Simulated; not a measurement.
# Molecular dynamics of Rb2S3 (Cmc2_1) (80 atoms), part 2 of 2

Wanted: a short trajectory of Rb2S3 (Cmc2_1) (80 atoms) with its pair distributions.

Kohn-Sham DFT, RPBE, PAW (set soft_2), plane waves.

The cell: 32 Rb and 48 S. The Brillouin zone is sampled at Γ only, in a cell whose shortest periodic width is 10 Å.

So far. Step 2 (Dynamics started at 900 K): Over the second half of 118 fs the temperature averages 664 K with swings of 40 K r.m.s. From first frame to last S has the largest mean square displacement, 0.15 Å² at the end; the farthest move is 0.81 Å. The mean temperature of 664 K lies well off the 900 K of the input, so the thermostat hasn't yet brought the run to equilibrium. The run spans 0.12 ps, too short for its means to be equilibrium values.

**4. Single point at the last frame**

The last frame is solved once more, with the analyses that the dynamics left out.

input.yaml

```yaml
crystal:
  lattice:
    - [15.026, 0.0, 0.0]
    - [0.0, 10.375, 0.0]
    - [0.0, 0.0, 15.538]
  atoms:
    - { symbol: Rb, position: [0.22051, 0.97847, 0.17809] }
    - { symbol: Rb, position: [0.25075, 0.07291, 0.42565] }
    - { symbol: Rb, position: [0.01833, 0.433, 0.16894] }
    - { symbol: Rb, position: [0.00961, 0.59524, 0.41769] }
    [... 70 atom lines left out ...]
    - { symbol: S, position: [0.86166, 0.30592, 0.82608] }
    - { symbol: S, position: [0.63495, 0.63012, 0.57285] }
    - { symbol: S, position: [0.74668, 0.67268, 0.49199] }
    - { symbol: S, position: [0.75103, 0.28007, 0.753] }
    - { symbol: S, position: [0.50916, 0.21933, 0.48857] }
    - { symbol: S, position: [0.48816, 0.80315, 0.74381] }
kpoints:
  mp_grid: { grid: [1, 1, 1] }
hamiltonian:
  xc: rpbe
scf:
  occupations: { method: fermi_dirac, width: 0.025 }
output:
  forces: true
  stress: true
  populations: true
  dos:
    method: { smearing: { sigma: 0.1 } }
    de: 0.1
    projected: { site_lists: { Rb: [Rb], S: [S] } }
  eigenvalues: true
  write_density: true
  write_potential: true
  volumetric_format: npy
  elf: true
```

Run with:

```console
$ dft run input.yaml --threads 4 --pin off --max-ram 8192MiB --backend cpu --events-out ev --progress --plain --runs-dir out
```

Numbers of over 12 decimals in the logs are rounded to 6 here.

Log:

```text
[...]
Crystal: 80 atoms, lattice volume = 2422.293 Å³
Basis set: ecut = 420 eV, 47323 PW (Γ), exchange–correlation on 216×144×216 points (8 copies of the dense FFT grid, shifted against one another)
Bands: 368, of which v1, the nominal top of the filled ones, is band 288 counted from 1 (287 counted from 0)
Symmetry: 1 space group operations
[...]
k-points: 1
[...]
SCF iter   1: F=—  HF=-148291.823360 eV  |F-HF|=—  |Δ(HF+E_count)|=         —  Δρ=2.95e-3  dr2=3.62e-1  ethr=1.77e-3  ⟨swp⟩=7.0  Hψ=1699  notcnv=0  defer=37
[...]
SCF iter   9: F=-148291.799102 eV  HF=-148291.799102 eV  |F-HF|=6.43e-9  |Δ(HF+E_count)|=   6.28e-7  Δρ=1.22e-6  dr2=8.54e-8  ethr=1.74e-11  ⟨swp⟩=20.0  Hψ=3280  notcnv=0
SCF 1 converged in 9 iterations: F = -148291.799102 eV  dr2 = 8.54e-8
[...]
SCF converged after 9 iterations
Free energy (F): -148291.799102 eV
[...]
Internal energy: -148291.799100 eV  (E = F + TS)
E sigma→0 (E₀):  -148291.799101 eV
Entropy (-TS):   -0.000001 eV (-0.000 meV/atom)
Fermi energy:    5.356542 eV
[...]
--- Forces (eV/Å), atoms counted from 1 ---
  atom   1  Rb     0.79724092    -0.49215434    -0.17981727
  atom   2  Rb     0.11083295    -0.19029511    -0.30355103
  atom   3  Rb    -0.36491593     0.02172045    -0.23780756
  atom   4  Rb    -0.45612760    -0.48044055    -0.34947257
  atom   5  Rb    -0.44967408    -0.39571424     0.04068872
  atom   6  Rb     0.69799634    -0.22529398     0.14505473
  atom   7  Rb     0.32186387    -0.34474306    -0.13133166
  atom   8  Rb    -0.15694030    -0.03707670    -0.10195832
  atom   9  S     -0.89095239     0.37718647    -0.39266742
  atom  10  S      0.88720708    -0.11364161    -0.04754736
  atom  11  S     -1.25206653    -0.10483511    -0.34073434
  atom  12  S     -0.09702779     0.27529445    -0.18185921
  atom  13  S     -0.17659610    -0.53217344     0.57034362
  atom  14  S     -0.94265604     0.20254194     0.88958306
[...]
atom  79  S     -0.24785785     0.24677752    -0.01911535
  atom  80  S     -0.12982607    -0.43533605     1.38909904
  max |Σ_I F_I| component: 1.29e-4 eV/Å
--- Stress (GPa, compression-positive) ---
        3.273388      -0.230640       0.085805
       -0.230640       3.416189       0.125363
        0.085805       0.125363       2.954099
  P = ⅓ Tr σ = 3.2146 GPa (32.146 kbar)
--- Band table (eV) ---
[...]
--- Löwdin populations: 80 sites ---
  site symbol       q [e]
     0     Rb      8.2173
     1     Rb      8.2218
     2     Rb      8.2291
[...]
79      S      6.0438
  spilling = 0.008146 (of n_electrons = 576.000000)
```

It took 36 s on 4 threads of Arm Neoverse V2, shared host; peak memory 2.7 GiB; 2.3 min of CPU time.

Read from the output:

```
free energy                                      : -148291.7991 eV
free energy per atom                             : -1853.6475 eV/atom
SCF cycles                                       : 9
pressure                                         : 3.215 GPa
r.m.s. force component                           : 0.5417 eV/Å
longest force                                    : 1.698 eV/Å
Fermi energy                                     : 5.357 eV
gap (highest filled to lowest empty level) : 0.7091 eV
spilling of the projection                       : 0.008146
```

Length of the force by element:

```csv
element,coordination,atoms,mean length of the force (eV/Å),spread,least,most
Rb,all,32,0.616,0.286,0.190,1.53
S,all,48,1.02,0.346,0.232,1.70
```

Löwdin charges by element (they lack the spilled electrons, 0.059 e an atom on average):

```csv
element,coordination,atoms,mean charge (e),spread,least,most
Rb,all,32,0.767,0.0135,0.740,0.794
S,all,48,-0.413,0.285,-0.692,0.0304
```

Density of states as counts of states in windows of 1 eV (from the Fermi level), total and the larger projections:

```csv
from (eV),to (eV),total,S p,Rb s,S s,Rb p
-18,-17,0.0,0.0,0.0,0.0,0.0
-17,-16,10.5,1.4,0.5,8.4,0.1
-16,-15,21.5,2.5,1.1,17.7,0.2
-15,-14,0.0,0.0,0.0,0.0,0.0
-14,-13,17.4,2.6,0.5,12.5,1.8
-13,-12,35.6,2.2,0.5,11.5,21.4
-12,-11,149.9,3.0,0.6,6.8,139.4
-11,-10,48.1,2.9,0.4,19.5,25.2
-10,-9,4.9,0.5,0.1,3.6,0.8
-9,-7,0.0,0.0,0.0,0.0,0.0
-7,-6,1.7,1.5,0.0,0.2,0.0
-6,-5,42.5,37.1,0.8,3.7,0.4
-5,-4,48.1,43.7,1.2,1.7,0.8
-4,-3,3.7,3.5,0.1,0.0,0.1
-3,-2,69.2,64.2,1.8,1.0,0.7
-2,-1,38.0,36.1,0.5,0.3,0.3
-1,0,20.8,19.7,0.3,0.1,0.1
0,1,6.6,5.0,0.3,0.7,0.0
1,2,29.4,22.3,1.3,2.7,0.1
2,3,27.7,17.6,3.6,2.3,0.1
3,4,34.5,6.2,12.4,1.1,0.1
```

The stored curve holds about 512 of the 576 electrons; the rest, give or take the few that broadening carries across the Fermi level, lie in deeper levels below its range.

The levels nearest the highest filled one (over half full), pooled over k-points and spins:

```csv
level less the highest filled one (eV),occupation
-0.454,2
-0.399,2
-0.351,2
-0.281,2
-0.216,2
0,2
0.709,0
1.04,0
1.10,0
1.42,0
1.50,0
1.57,0
```

ELF in the bc plane at fractional x = 0.010, with atoms of Rb and S within 0.2 Å of it. It is the smooth field of the valence electrons, not physical close to the nuclei.

Ten even steps from '0' (0.01) to '9' (0.94), each cell a mean:
```
30289999996102577641000267887
00147887631017986797100000110
00000000000027974796101100000
15776410000003788751367542100
69868850000000011116997466300
79768961000000000059995378611
37887620002466530015899999610
00110000038988984000246765200
00000000038866885000000000000
00001111003788851000000256763
20012455542112100000002787788
40036645898510001110004883379
20279954899610478887301688887
00269999874102796369720012221
00001332100001687678510000000
25664100000000157763000000000
78778720000000000013555431002
88338940000112100279984575203
68888620025788851179973699501
12321000069734883026889998500
00000000038867973000123321000
20001233212467520000000036776
71035667984100000000000488679
71168614999500000000000598568
```
Columns run along b (10.4 Å), rows up along c (15.5 Å). Atoms in or near the plane, at fractional coordinates: Rb at (0.43, 0.17), Rb at (0.60, 0.42), Rb at (0.92, 0.03), Rb at (0.09, 0.27), S at (0.22, 0.01), S at (0.77, 0.24), Rb at (0.56, 0.91), Rb at (0.89, 0.52), S at (0.24, 0.49), S at (0.79, 0.78).

Electrostatic potential energy in the bc plane at fractional x = 0.010, with atoms of Rb and S within 0.2 Å of it. With pseudopotentials it is smooth inside the atoms' cores, unlike the true potential.

Values in eV, 13 rows by 16 columns, each cell a mean:
```
  6   8   3  -8  -3   7   7   2 -24 -31  -2   6   7   4  -4  -1
  6   5   5   7   8   8   6  -1 -47 -56  -9   5   6   7   8   8
 -9 -61 -46   0   7   8   7   6   4   5   6  -5 -25 -22   2   6
  1 -18 -12   4   7   5  -1  -4   3   6   7   2 -11  -6   6   7
  7   8   8   8   7  -1 -49 -73 -12   5   7   8   8   7   7   7
  5   8   7   2   3   5   1  -1   4   6   7   7   3 -20 -40 -11
  4   7  -4 -30 -28   1   8   6   2  -6  -1   4   1 -35 -60 -20
  7   8   7   0   1   7   8   4 -26 -85 -52   0   6   6   5   6
  0 -13  -4   6   8   8   8   7   3  -4   0   6   7   8   8   7
-25 -82 -50   1   7   7   4   3   6   7   6 -14 -24 -12   6   5
  4   0   3   6   6  -4 -59 -68  -9   6   7  -5 -14  -2   7   7
  6   8   7   6   6   3 -15 -19   1   7   8   8   8   5  -2   0
  0   6 -10 -27 -19   5   8   7   6   7   8   8   6 -16 -78 -57
```
Columns run along b (10.4 Å; values clipped at the 3rd and 97th percentile), rows up along c (15.5 Å). Atoms in or near the plane, at fractional coordinates: Rb at (0.43, 0.17), Rb at (0.60, 0.42), Rb at (0.92, 0.03), Rb at (0.09, 0.27), S at (0.22, 0.01), S at (0.77, 0.24), Rb at (0.56, 0.91), Rb at (0.89, 0.52), S at (0.24, 0.49), S at (0.79, 0.78).

Mean Löwdin charges: Rb +0.77, S -0.41 e (they miss 0.81 % of the electrons, so they add up to more than the cell's charge). The largest share in the top eV of filled states is S p (97 % of the projected weight), and in the lowest eV of empty states S p (84 % of the projected weight).

A closer look about S56, picked at random: 11 atoms, nearest first, numbered in the order of the input, with positions taken from that point.

```csv
atom,x,y,z,distance (Å),bonds,Löwdin charge (e),Fx,Fy,Fz (eV/Å)
S56,0.00,0.00,0.00,0.00,7,-0.69,0.46,0.32,-0.77
S57,1.82,0.71,-1.11,2.24,8,-0.03,-0.09,-0.71,0.52
Rb46,1.63,-0.39,2.45,2.97,9,0.76,0.47,-0.98,1.08
Rb47,-2.06,2.30,-0.40,3.11,8,0.75,0.04,0.75,-0.42
Rb45,1.39,-2.75,-0.51,3.12,9,0.75,0.48,-0.53,0.00
Rb41,1.34,2.69,1.48,3.36,9,0.77,0.28,0.66,-0.14
Rb64,-2.06,-1.25,-2.49,3.47,8,0.77,-0.02,0.43,0.10
Rb43,-2.04,-2.21,1.80,3.50,8,0.79,-0.29,-0.15,-0.36
S53,3.62,-0.08,-0.24,3.63,7,-0.58,-1.08,0.09,0.23
S60,-2.23,1.68,2.82,3.97,8,-0.03,-0.77,-0.44,0.15
S71,-0.61,1.52,-3.67,4.02,7,-0.61,-0.27,0.33,-0.69
```

The column of bonds counts only the pairs S-S within 2.68 Å, S-Rb within 4.23 Å; other neighbours, such as metal atoms beside each other in a compound, aren't counted, and periodic images can show an atom twice.

**5. Results**

```yaml
mean_temperature_second_half: 663.8 K
temperature_swing_second_half: 39.51 K
mean_pressure_second_half: 3.74 GPa
free_energy_per_atom: -1853.6475 eV/atom
density: 2.93 g/cm³
pressure: 3.215 GPa
r_m_s_force_component: 0.5417 eV/Å
spacing_of_highest_filled_and_lowest_empty_level: 0.7091 eV
wall_time_of_the_2_dft_runs: 16 min
```

**Reading.** Over the second half of 118 fs the temperature averages 664 K with swings of 40 K r.m.s. The mean temperature of 664 K lies well off the 900 K of the input, so the thermostat hasn't yet brought the run to equilibrium. The run spans 0.12 ps, too short for its means to be equilibrium values. Between filled and empty levels lie 0.709 eV at Γ alone; the mesh holds the band edges only if they fold onto it, so the gap at this level can be narrower or closed, while semilocal functionals tend to narrow gaps against experiment.

What to keep in mind: The pressure of 3.2 GPa is that of one thermal frame at a volume set beforehand, without the kinetic term.

[Logs are printed without paths, hosts, clocks, repeated set-up lines and the standing remarks that a program may print on its own settings, such as how far it seeks lower states.]

[Hosts, paths, dates, database ids (printed as entryN), source tags and the programs' standing remarks are cut or masked in the printed files.]
